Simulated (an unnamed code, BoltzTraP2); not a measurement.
**Carriers in ZnO (zincite)**

Aim: where do the bands of ZnO (zincite) have their extrema, how heavy are electrons and holes, and what Seebeck coefficient follows?

Calculated with the unnamed code; DFT PBE, scalar-relativistic, plane waves, PAW.

**What experiment says.**

“Band structure of ZnO from resonant x-ray emission spectroscopy” (2008, arxiv:0805.4641) quotes from earlier work for ZnO, wurtzite (bulk crystal): band gap (fundamental direct gap at Gamma, experimental literature value) 3.4 eV [Rounded literature value quoted in passing for comparison with theory; sample, method and …].

### Step 1. The structure

Symmetry: P6_3mc, No. 186, hexagonal system. The conventional cell has a = 3.249 Å, b = 3.249 Å, c = 5.206 Å, α = 90.00°, β = 90.00°, γ = 120.00°. Nearest to Zn lie 4 O at 1.97 to 1.98 Å. Nearest to O lie 4 Zn at 1.97 to 1.98 Å. Farther neighbours and most contacts between anions are not listed.

### Step 2. A first look on a coarse mesh

A coarse mesh with broad smearing shows cheaply whether there is a gap and how far the cell is from rest. The later settings follow from it.

File input.yaml:

```yaml
crystal:
  lattice:
    - [3.249308, 0.0, 0.0]
    - [-1.624654, 2.813983, 0.0]
    - [0.0, 0.0, 5.205709]
  atoms:
    - { symbol: Zn, position: [0.333333, 0.666667, 0.5] }
    - { symbol: Zn, position: [0.666667, 0.333333, 0.0] }
    - { symbol: O, position: [0.666667, 0.333333, 0.37901] }
    - { symbol: O, position: [0.333333, 0.666667, 0.87901] }
kpoints:
  mp_grid: { grid: [6, 6, 4] }
hamiltonian:
  xc: pbe
scf:
  occupations: { method: gaussian, width: 0.05 }
output:
  forces: true
  stress: true
  eigenvalues: true
```

On the command line:

```sh
> dft run input.yaml --threads 4 --pin off --max-ram 9216MiB --backend cpu --events-out ev --progress --plain --runs-dir out
```

Numbers of over 12 decimals in the logs are rounded to 6 here.

Output:

```text
Warning: the atoms were moved onto the symmetric positions of the space group found under crystal.symmetry.tolerance 1.0e-5 (fractional; no operation is sought that the atoms, as they stand in a round, miss by more than twice it, and no atom is moved by as much as it), and the run uses the moved positions. Before a round's move an operation carried an atom to 3.25e-6 Å from where it should land, the largest such dist [...]
Engine: dft, aarch64-unknown-linux-gnu
Pseudopotentials: kind: paw
Pseudopotential: Zn, paw, valence charge 12, recommended cutoff 420 eV (normal), Zn.paw
Pseudopotential: O, paw, valence charge 6, recommended cutoff 420 eV (normal), O.paw
Functional definition: PBE
  parameter kappa = 0.804
  parameter beta = 0.066725
  exchange = pbe_x(kappa = kappa, mu = beta*pi^2/3)
  correlation = pbe_c(beta = beta)
Crystal: 4 atoms, lattice volume = 47.598 Å³
Basis set: ecut = 420 eV, 941 PW (Γ), exchange–correlation on 48×48×72 points (8 copies of the dense FFT grid, shifted against one another)
Bands: 22, of which v1, the nominal top of the filled ones, is band 18 counted from 1 (17 counted from 0)
Symmetry: 12 space group operations
Space group: P63mc (ITA 186), of the structure as read, at distance tolerance 3.6e-5 Å
k-points: 21 of 144 (time reversal used)
Non-local potential: Zn, projectors of the file, l = 0: 2, l = 1: 2, l = 2: 3, l = 3: 1
Non-local potential: O, projectors of the file, l = 0: 2, l = 1: 2, l = 2: 1
PAW form: soft (Blöchl's): semilocal exchange-correlation on the pseudo side does not see the compensation charge
PAW one-centre angular grid: Zn, 590 points (default); XC on 64 Gauss nodes
PAW one-centre angular grid: O, 110 points (default); XC on 64 Gauss nodes
Initial density: superposition of atomic densities (neutral atoms: chi_scale 0, normalization atom), corrected by the library's trained network
Initial wavefunctions: pseudopotential atomic-orbital guess
Functional: x = pbe(κ = 0.804, μ = 0.219515), c = pbe(β = 0.066725)
SCF iter   1: F=—  HF=-7773.663479 eV  |F-HF|=—  |Δ(HF+E_count)|=         —  Δρ=7.01e-4  dr2=8.05e-5  ethr=1.77e-3  ⟨swp⟩=6.3  Hψ=2094  notcnv=0
preconditioner: auto → Resta (q_TF=auto, 2.604 Å⁻¹)  ε∞=7.5  [insulator: Δε(μ)=0.806 eV  Ē_g=12.689 eV  σ=0.050 eV  W_gap=1.00  n_scr=22 (ndim 8)  ℏωp=32.3 eV  f_vac=0.035  D(μ)=0.00/eV (n_scr^D=0)  ε∞_Penn≈7.5]
SCF iter   2: F=—  HF=-7773.664284 eV  |F-HF|=—  |Δ(HF+E_count)|=   8.05e-4  Δρ=3.86e-4  dr2=2.30e-5  ethr=2.24e-7  ⟨swp⟩=2.7  Hψ=1115  notcnv=0
SCF iter   3: F=—  HF=-7773.664374 eV  |F-HF|=—  |Δ(HF+E_count)|=   9.01e-5  Δρ=2.17e-4  dr2=1.10e-5  ethr=6.38e-8  ⟨swp⟩=2.0  Hψ=797  notcnv=0
SCF iter   4: F=—  HF=-7773.664410 eV  |F-HF|=—  |Δ(HF+E_count)|=   3.53e-5  Δρ=6.91e-5  dr2=1.72e-6  ethr=3.05e-8  ⟨swp⟩=2.0  Hψ=822  notcnv=0
SCF iter   5: F=—  HF=-7773.664410 eV  |F-HF|=—  |Δ(HF+E_count)|=   3.04e-7  Δρ=2.06e-5  dr2=1.86e-7  ethr=4.79e-9  ⟨swp⟩=2.6  Hψ=776  notcnv=0
SCF iter   6: F=-7773.664410 eV  HF=-7773.664410 eV  |F-HF|=4.73e-8  |Δ(HF+E_count)|=   3.15e-7  Δρ=1.18e-5  dr2=3.60e-8  ethr=2.78e-10  ⟨swp⟩=5.1  Hψ=2037  notcnv=0
SCF 1 converged in 6 iterations: F = -7773.664410 eV  dr2 = 3.60e-8
  greatest PAW one-centre occupation: 0.987 electrons in one spin orbital (limit 2), on the Zn atom at site 1 (counted from 0), in its partial waves of l = 2
SCF converged after 6 iterations
Free energy (F): -7773.664410 eV
Harris-Foulkes:  -7773.664410 eV  (|F-HF|=4.73e-8)
Internal energy: -7773.664410 eV  (E = F + TS)
E sigma→0 (E₀):  -7773.664410 eV
Fermi energy:    7.626565 eV
--- Per-component energies (eV) ---
  E_band       = 65.670298
  E_kinetic    = 611.981978
  E_local      = -4003.517001  (includes V_loc(G=0)·N_el)
  E_nonlocal   = 1335.456601
  E_hartree    = 1645.610091
  E_xc         = -420.043256
  E_vxc        = -289.979929  (∫ρ·V_xc dr)
  E_paw        = -3980.562226  (= ΣΔE_a)
  E_vpaw       = -879.500731  (= ΣTr[D̂ρ^β])
  E_aug_tail   = 0.004245  (compensation charges beyond the density's cutoff)
  E_ewald      = -2962.594842
  E_smearing   = -0.000000  (= −TS)
  E_closure    = 0.000000  (closes the sum)
  Σ components = -7773.664410   (vs F -7773.664410, Δ=0.00e0)
--- Forces (eV/Å), atoms counted from 1 ---
  atom   1  Zn     0.00000000    -0.00000000    -0.06971706
  atom   2  Zn     0.00000000     0.00000000    -0.06971706
  atom   3  O      0.00000000    -0.00000000     0.06970396
  atom   4  O      0.00000000     0.00000000     0.06970396
  max |Σ_I F_I| component: 2.62e-5 eV/Å
--- Stress (GPa, compression-positive) ---
        4.354868       0.000000       0.000000
        0.000000       4.354868       0.000000
        0.000000      -0.000000       6.025318
  P = ⅓ Tr σ = 4.9117 GPa (49.117 kbar)
--- Band table (eV; the first three rows and the last of 21) ---
  k-point 0: bands = [... 14 lower, 6.4135, 7.1510, 7.2238, 7.2238, 8.0272, 12.4535, 15.4891, 20.0998]
  k-point 1: bands = [... 14 lower, 6.5344, 6.5344, 7.1074, 7.1074, 9.1640, 11.9452, 15.9577, 19.6002]
  k-point 2: bands = [... 14 lower, 6.8233, 6.8233, 6.8233, 6.8233, 10.6946, 10.6946, 17.3556, 17.3556]
  k-point 20: bands = [... 14 lower, 4.5491, 4.5491, 5.9982, 5.9982, 15.2417, 15.2417, 15.2609, 15.2609]
```

Wall time 1.1 s (4 threads of Arm Neoverse V2, shared host); peak memory 0.32 GiB.

A gap read on the k-mesh alone can miss the band edges.

This step gave:

| Property | Result |
| --- | --- |
| free energy | -7773.6644 eV |
| pressure | 4.912 GPa |
| energy per atom | -1943.4161 eV |
| volume per atom | 11.90 Å³ |
| VBM k | 0, 0, 0 |
| CBM k | 0, 0, 0 |
| gap on the ground-state mesh | 0.8034 eV |
| direct gap on the ground-state mesh | 0.8034 eV |

Force by atom:

| atom | x (eV/Å) | y (eV/Å) | z (eV/Å) | size |
| --- | --- | --- | --- | --- |
| Zn1 | 0.0000 | 0.0000 | -0.0697 | 0.0697 |
| Zn2 | 0.0000 | 0.0000 | -0.0697 | 0.0697 |
| O3 | 0.0000 | 0.0000 | 0.0697 | 0.0697 |
| O4 | 0.0000 | 0.0000 | 0.0697 | 0.0697 |

The cell starts compressed (4.9 GPa), and the mesh shows a gap of 0.80 eV.

### Step 3. The cell as tabulated

The cell keeps its given size, so that the results do not carry the functional's error in volume. The ions relax in it.

input.yaml, the sections that differ from step 2:

```yaml
kpoints:
  mp_grid: { grid: [9, 9, 6] }
scf:
  occupations: { method: gaussian, width: 0.02 }
output:
  forces: true
  stress: true
  eigenvalues: true
  populations: true
  write_density: true
  write_potential: true
  elf: true
  volumetric_format: npy
relax:
  adjacent_minimum: "off"
  f_tol: 0.001
  max_steps: 60
# crystal, hamiltonian: as in step 2
```

Output:

```text
[...]
Warning: output.stress: scf.convergence.dr2_threshold = 1e-9 eV (the default of a walk held to its f_tol) is looser than the 4e-10 eV advised for a printed stress (1e-10 eV for each atom of the cell: 4). What an SCF threshold leaves in a stress goes as its square root, and in the free energy as the threshold itself, and one threshold admits the most on a small cell: [figures from the program's tests cut] Every solve  [...]
[...]
Crystal: 4 atoms, lattice volume = 47.598 Å³
Basis set: ecut = 420 eV, 941 PW (Γ), exchange–correlation on 48×48×72 points (8 copies of the dense FFT grid, shifted against one another)
Bands: 22, of which v1, the nominal top of the filled ones, is band 18 counted from 1 (17 counted from 0)
Symmetry: 12 space group operations
[...]
k-points: 48 of 486 (time reversal used)
[...]
SCF iter   1: F=—  HF=-7773.665158 eV  |F-HF|=—  |Δ(HF+E_count)|=         —  Δρ=6.58e-4  dr2=6.12e-5  ethr=1.77e-3  ⟨swp⟩=6.0  Hψ=4788  notcnv=0
[...]
SCF iter   6: F=-7773.666474 eV  HF=-7773.666474 eV  |F-HF|=5.06e-8  |Δ(HF+E_count)|=   4.00e-7  Δρ=1.30e-5  dr2=5.94e-8  ethr=2.78e-10  ⟨swp⟩=9.0  Hψ=7848  notcnv=0
SCF 1 converged in 6 iterations: F = -7773.666474 eV  dr2 = 5.94e-8
[...]
relax step   1: F+E_penalty+E_count = -7773.66647356 eV  Δ(F+E_penalty+E_count) = +0.000e0 eV  max|allowed force component| = 6.982e-2 eV/Å  Δτ_max = 0.0000 Å  (6 SCF iters, dr2 threshold 1.00e-7 eV, accepted)
[...]
iter 1 solved again at ethr=2.80e-8 eV; its pass at ethr=3.10e-3 eV (dr2=1.01e-5 eV) is discarded
[...]
SCF iter   3: F=-7773.666722 eV  HF=-7773.666722 eV  |F-HF|=6.50e-9  |Δ(HF+E_count)|=   7.49e-7  Δρ=1.28e-5  dr2=5.56e-8  ethr=8.46e-10  ⟨swp⟩=6.3  Hψ=7438  notcnv=0
SCF 2 converged in 3 iterations: F = -7773.666722 eV  dr2 = 5.56e-8
relax step   2: F+E_penalty+E_count = -7773.66672181 eV  Δ(F+E_penalty+E_count) = -2.483e-4 eV  max|allowed force component| = 5.632e-2 eV/Å  Δτ_max = 0.0010 Å  (3 SCF iters, dr2 threshold 3.05e-7 eV, accepted)
SCF iter   1: F=—  HF=-7773.667241 eV  |F-HF|=—  |Δ(HF+E_count)|=         —  Δρ=9.51e-4  dr2=1.83e-4  ethr=5.07e-6  ⟨swp⟩=3.1  Hψ=3049  notcnv=0
[...]
SCF iter   5: F=-7773.667201 eV  HF=-7773.667201 eV  |F-HF|=2.84e-9  |Δ(HF+E_count)|=   4.40e-7  Δρ=8.03e-6  dr2=3.19e-8  ethr=5.51e-10  ⟨swp⟩=6.0  Hψ=7298  notcnv=0
SCF 3 converged in 5 iterations: F = -7773.667201 eV  dr2 = 3.19e-8
relax step   3: F+E_penalty+E_count = -7773.66720094 eV  Δ(F+E_penalty+E_count) = -4.791e-4 eV  max|allowed force component| = 2.347e-3 eV/Å  Δτ_max = 0.0041 Å  (5 SCF iters, dr2 threshold 1.98e-7 eV, accepted)
[...]
relax step   4: F+E_penalty+E_count = -7773.66720095 eV  Δ(F+E_penalty+E_count) = -1.127e-8 eV  max|allowed force component| = 2.366e-3 eV/Å  Δτ_max = 0.0000 Å  (4 SCF iters, accepted)
SCF iter   1: F=—  HF=-7773.667161 eV  |F-HF|=—  |Δ(HF+E_count)|=         —  Δρ=4.64e-5  dr2=4.19e-7  ethr=1.14e-8  ⟨swp⟩=2.0  Hψ=2690  notcnv=0
[...]
SCF iter   5: F=-7773.667202 eV  HF=-7773.667202 eV  |F-HF|=4.91e-11  |Δ(HF+E_count)|=  3.71e-10  Δρ=7.92e-7  dr2=2.69e-10  ethr=2.78e-12  ⟨swp⟩=6.0  Hψ=5406  notcnv=0
SCF 5 converged in 5 iterations: F = -7773.667202 eV  dr2 = 2.69e-10
relax step   5: F+E_penalty+E_count = -7773.66720182 eV  Δ(F+E_penalty+E_count) = -8.693e-7 eV  max|allowed force component| = 1.309e-4 eV/Å  Δτ_max = 0.0002 Å  (5 SCF iters, accepted)
SCF converged after 5 iterations
Free energy (F): -7773.667202 eV
[...]
Internal energy: -7773.667202 eV  (E = F + TS)
E sigma→0 (E₀):  -7773.667202 eV
Fermi energy:    7.626940 eV
[...]
--- Forces (eV/Å), atoms counted from 1 ---
  atom   1  Zn    -0.00000000    -0.00000000     0.00013539
  atom   2  Zn     0.00000000     0.00000000     0.00013539
  atom   3  O      0.00000000    -0.00000000    -0.00012638
  atom   4  O     -0.00000000     0.00000000    -0.00012638
  max |Σ_I F_I| component: 1.80e-5 eV/Å
--- Stress (GPa, compression-positive) ---
        4.662894       0.000000       0.000000
        0.000000       4.662894       0.000000
        0.000000       0.000000       5.376427
  P = ⅓ Tr σ = 4.9007 GPa (49.007 kbar)
--- Band table (eV; the first three rows and the last of 48) ---
  k-point 0: bands = [... 14 lower, 6.4321, 7.1373, 7.2250, 7.2250, 8.0285, 12.4425, 15.4796, 20.0965]
  k-point 1: bands = [... 14 lower, 6.4862, 6.5855, 7.1726, 7.1726, 8.6720, 12.2118, 15.6857, 20.0991]
  k-point 2: bands = [... 14 lower, 6.6338, 6.6338, 7.0305, 7.0305, 9.6768, 11.5850, 16.3014, 18.7691]
  k-point 47: bands = [... 14 lower, 4.5278, 4.5278, 6.0041, 6.0041, 15.2475, 15.2475, 15.2611, 15.2611]
--- Relaxed structure (5 steps of the walk, 5 accepted, 0 SCFs on fresh bases) ---
  F+E_penalty+E_count = -7773.66720182 eV   max|allowed force component| = 1.309e-4 eV/Å
  atoms:
    - { symbol: Zn, position: [0.333333, 0.666667, 0.498984] }
    - { symbol: Zn, position: [0.666667, 0.333333, -0.00101553] }
    - { symbol: O, position: [0.666667, 0.333333, 0.380026] }
    - { symbol: O, position: [0.333333, 0.666667, 0.880026] }
--- Löwdin populations: 4 sites ---
  site symbol       q [e]
     0     Zn     10.5734
     1     Zn     10.5734
     2      O      7.2543
     3      O      7.2543
  spilling = 0.009572 (of n_electrons = 36.000000)
```

Wall time 6.2 s (4 threads); peak memory 0.4 GiB; 23 s of CPU time.

Relaxation path:

| step | energy less that of the first step (eV) | largest force component (eV/Å) |
| --- | --- | --- |
| 1 | 0.0000 | 0.0698 |
| 2 | -0.0002 | 0.0563 |
| 3 | -0.0007 | 0.0023 |
| 4 | -0.0007 | 0.0024 |
| 5 | -0.0007 | 0.0001 |

Forces are held to the 12 operations that the run works with; a distortion that breaks them can't arise in this run.

The relaxed structure:

```xyz
4
Lattice="3.2493 0.0000 0.0000 -1.6247 2.8140 0.0000 0.0000 0.0000 5.2057" Properties=species:S:1:pos:R:3 pbc="T T T"
Zn    0.0000    1.8760    2.5976
Zn    1.6247    0.9380   -0.0053
O     1.6247    0.9380    1.9783
O     0.0000    1.8760    4.5812
```

Numbers from this step:

| Property | Result |
| --- | --- |
| free energy | -7773.6672 eV |
| pressure | 4.901 GPa |
| energy per atom | -1943.4168 eV |
| gap on the ground-state mesh | 0.8035 eV |
| direct gap on the ground-state mesh | 0.8035 eV |

Valence density in the ac plane at fractional y = 0.333, with atoms of Zn and O within 0.2 Å of it. It is the smooth field of the valence electrons, not physical close to the nuclei.

Values in e/Å³, 22 rows by 14 columns, each cell a mean:
```
 0  0  0  0  0  0  1  3 11 23 18  6  2  1
 0  0  0  0  0  0  1  1  3  6  5  2  1  0
 0  0  0  0  0  0  0  1  1  1  1  1  0  0
 0  0  0  0  0  0  0  0  0  0  0  0  0  0
 0  0  0  0  0  0  0  0  0  0  0  0  0  0
 0  0  0  0  0  0  0  0  0  0  0  0  0  0
 0  0  0  0  0  0  0  0  0  0  0  0  0  0
 0  0  0  0  0  0  0  0  0  0  0  0  0  0
 0  0  0  0  0  0  0  0  0  0  0  0  0  0
 0  0  0  0  0  0  0  0  0  1  1  0  0  0
 0  0  0  0  0  0  0  1  1  2  1  1  1  0
 0  0  0  0  0  0  1  2  3  4  4  2  1  0
 0  0  0  0  0  0  1  2  5  6  6  4  2  1
 0  0  0  0  0  0  1  3  5  7  6  4  2  1
 0  0  0  0  0  0  1  2  4  5  5  3  1  0
 0  0  0  0  0  0  0  1  2  3  2  1  1  0
 0  0  0  0  0  0  0  1  1  1  1  1  0  0
 0  0  0  0  0  0  0  0  0  1  1  0  0  0
 0  0  0  0  0  0  0  0  1  1  1  1  0  0
 0  0  0  0  0  0  0  1  3  5  4  2  1  0
 0  0  0  0  0  0  1  3  9 19 15  5  1  0
 0  0  0  0  0  0  1  4 17 36 28  9  2  1
```
Columns run along a (3.2 Å), rows up along c (5.2 Å). Atoms in or near the plane, at fractional coordinates: Zn at (0.67, 0.00), O at (0.67, 0.38).

ELF in the ac plane at fractional y = 0.333, with atoms of Zn and O within 0.2 Å of it. It is the smooth field of the valence electrons, not physical close to the nuclei.

Values, 22 rows by 14 columns, each cell a mean:
```
0.20 0.38 0.48 0.45 0.30 0.16 0.13 0.06 0.01 0.00 0.00 0.03 0.10 0.14
0.27 0.47 0.56 0.54 0.39 0.20 0.14 0.11 0.05 0.03 0.04 0.08 0.13 0.14
0.33 0.51 0.57 0.55 0.44 0.24 0.15 0.15 0.14 0.13 0.13 0.15 0.14 0.15
0.33 0.47 0.53 0.51 0.42 0.25 0.15 0.14 0.16 0.18 0.18 0.15 0.13 0.17
0.26 0.36 0.41 0.39 0.32 0.20 0.13 0.10 0.11 0.13 0.12 0.11 0.10 0.14
0.15 0.21 0.24 0.23 0.19 0.12 0.08 0.06 0.06 0.06 0.06 0.06 0.06 0.09
0.09 0.12 0.13 0.13 0.11 0.08 0.06 0.04 0.04 0.04 0.04 0.04 0.05 0.06
0.09 0.11 0.12 0.12 0.10 0.08 0.07 0.07 0.08 0.10 0.09 0.08 0.07 0.07
0.11 0.14 0.16 0.15 0.13 0.11 0.13 0.20 0.27 0.32 0.30 0.24 0.16 0.11
0.13 0.16 0.18 0.17 0.15 0.15 0.27 0.46 0.59 0.65 0.63 0.54 0.37 0.19
0.14 0.15 0.17 0.16 0.15 0.21 0.44 0.67 0.77 0.78 0.78 0.74 0.58 0.30
0.17 0.14 0.15 0.15 0.15 0.30 0.60 0.78 0.79 0.73 0.75 0.80 0.73 0.45
0.21 0.13 0.13 0.13 0.17 0.39 0.70 0.80 0.68 0.48 0.56 0.76 0.79 0.58
0.27 0.12 0.10 0.11 0.19 0.46 0.73 0.79 0.62 0.36 0.47 0.72 0.79 0.64
0.28 0.12 0.08 0.09 0.18 0.45 0.70 0.79 0.75 0.64 0.68 0.78 0.77 0.60
0.22 0.09 0.06 0.07 0.15 0.36 0.59 0.75 0.80 0.81 0.81 0.78 0.69 0.49
0.13 0.06 0.04 0.05 0.09 0.22 0.38 0.53 0.62 0.67 0.65 0.58 0.46 0.30
0.08 0.05 0.03 0.04 0.06 0.12 0.16 0.20 0.23 0.25 0.24 0.22 0.19 0.14
0.09 0.06 0.05 0.05 0.07 0.10 0.13 0.14 0.13 0.12 0.12 0.14 0.14 0.12
0.11 0.10 0.10 0.10 0.10 0.13 0.15 0.12 0.07 0.04 0.05 0.09 0.15 0.15
0.13 0.15 0.19 0.18 0.14 0.14 0.15 0.08 0.02 0.00 0.01 0.04 0.12 0.15
0.15 0.24 0.32 0.30 0.20 0.15 0.13 0.05 0.01 0.00 0.00 0.02 0.09 0.15
```
Columns run along a (3.2 Å), rows up along c (5.2 Å). Atoms in or near the plane, at fractional coordinates: Zn at (0.67, 0.00), O at (0.67, 0.38).

Electrostatic potential energy in the ac plane at fractional y = 0.333, with atoms of Zn and O within 0.2 Å of it. With pseudopotentials it is smooth inside the atoms' cores, unlike the true potential.

Ten even steps from '0' (-36 eV) to '9' (11 eV):
```
99999986310000247
99999987421112357
99999998643223478
99999999865445789
99999999988778999
99999999999999999
99999999999999999
99999999999999999
99999999999999999
99999999999999999
99888999999999999
98878899999999999
88777899998889999
98777899974335899
98878899731001489
99888999520000379
99999999510000279
99999999620001389
99999999852113699
99999999986557999
99999999999999999
99999999988778999
99999999865556789
99999998643223478
99999987421112357
99999986310000247
89999985310000236
```
Columns run along a (3.2 Å; values clipped at the 3rd and 97th percentile), rows up along c (5.2 Å). Atoms in or near the plane, at fractional coordinates: Zn at (0.67, 0.00), O at (0.67, 0.38).

[end of part 1 of 3]

[Launcher and loader lines and one remark on files are left out of these logs.]

[Logs are printed without paths, hosts, clocks, repeated set-up lines and the standing remarks that a program may print on its own settings, such as how far it seeks lower states.]

[Hosts, paths, dates, database ids (printed as entryN), source tags and the programs' standing remarks are cut or masked in the printed files.]
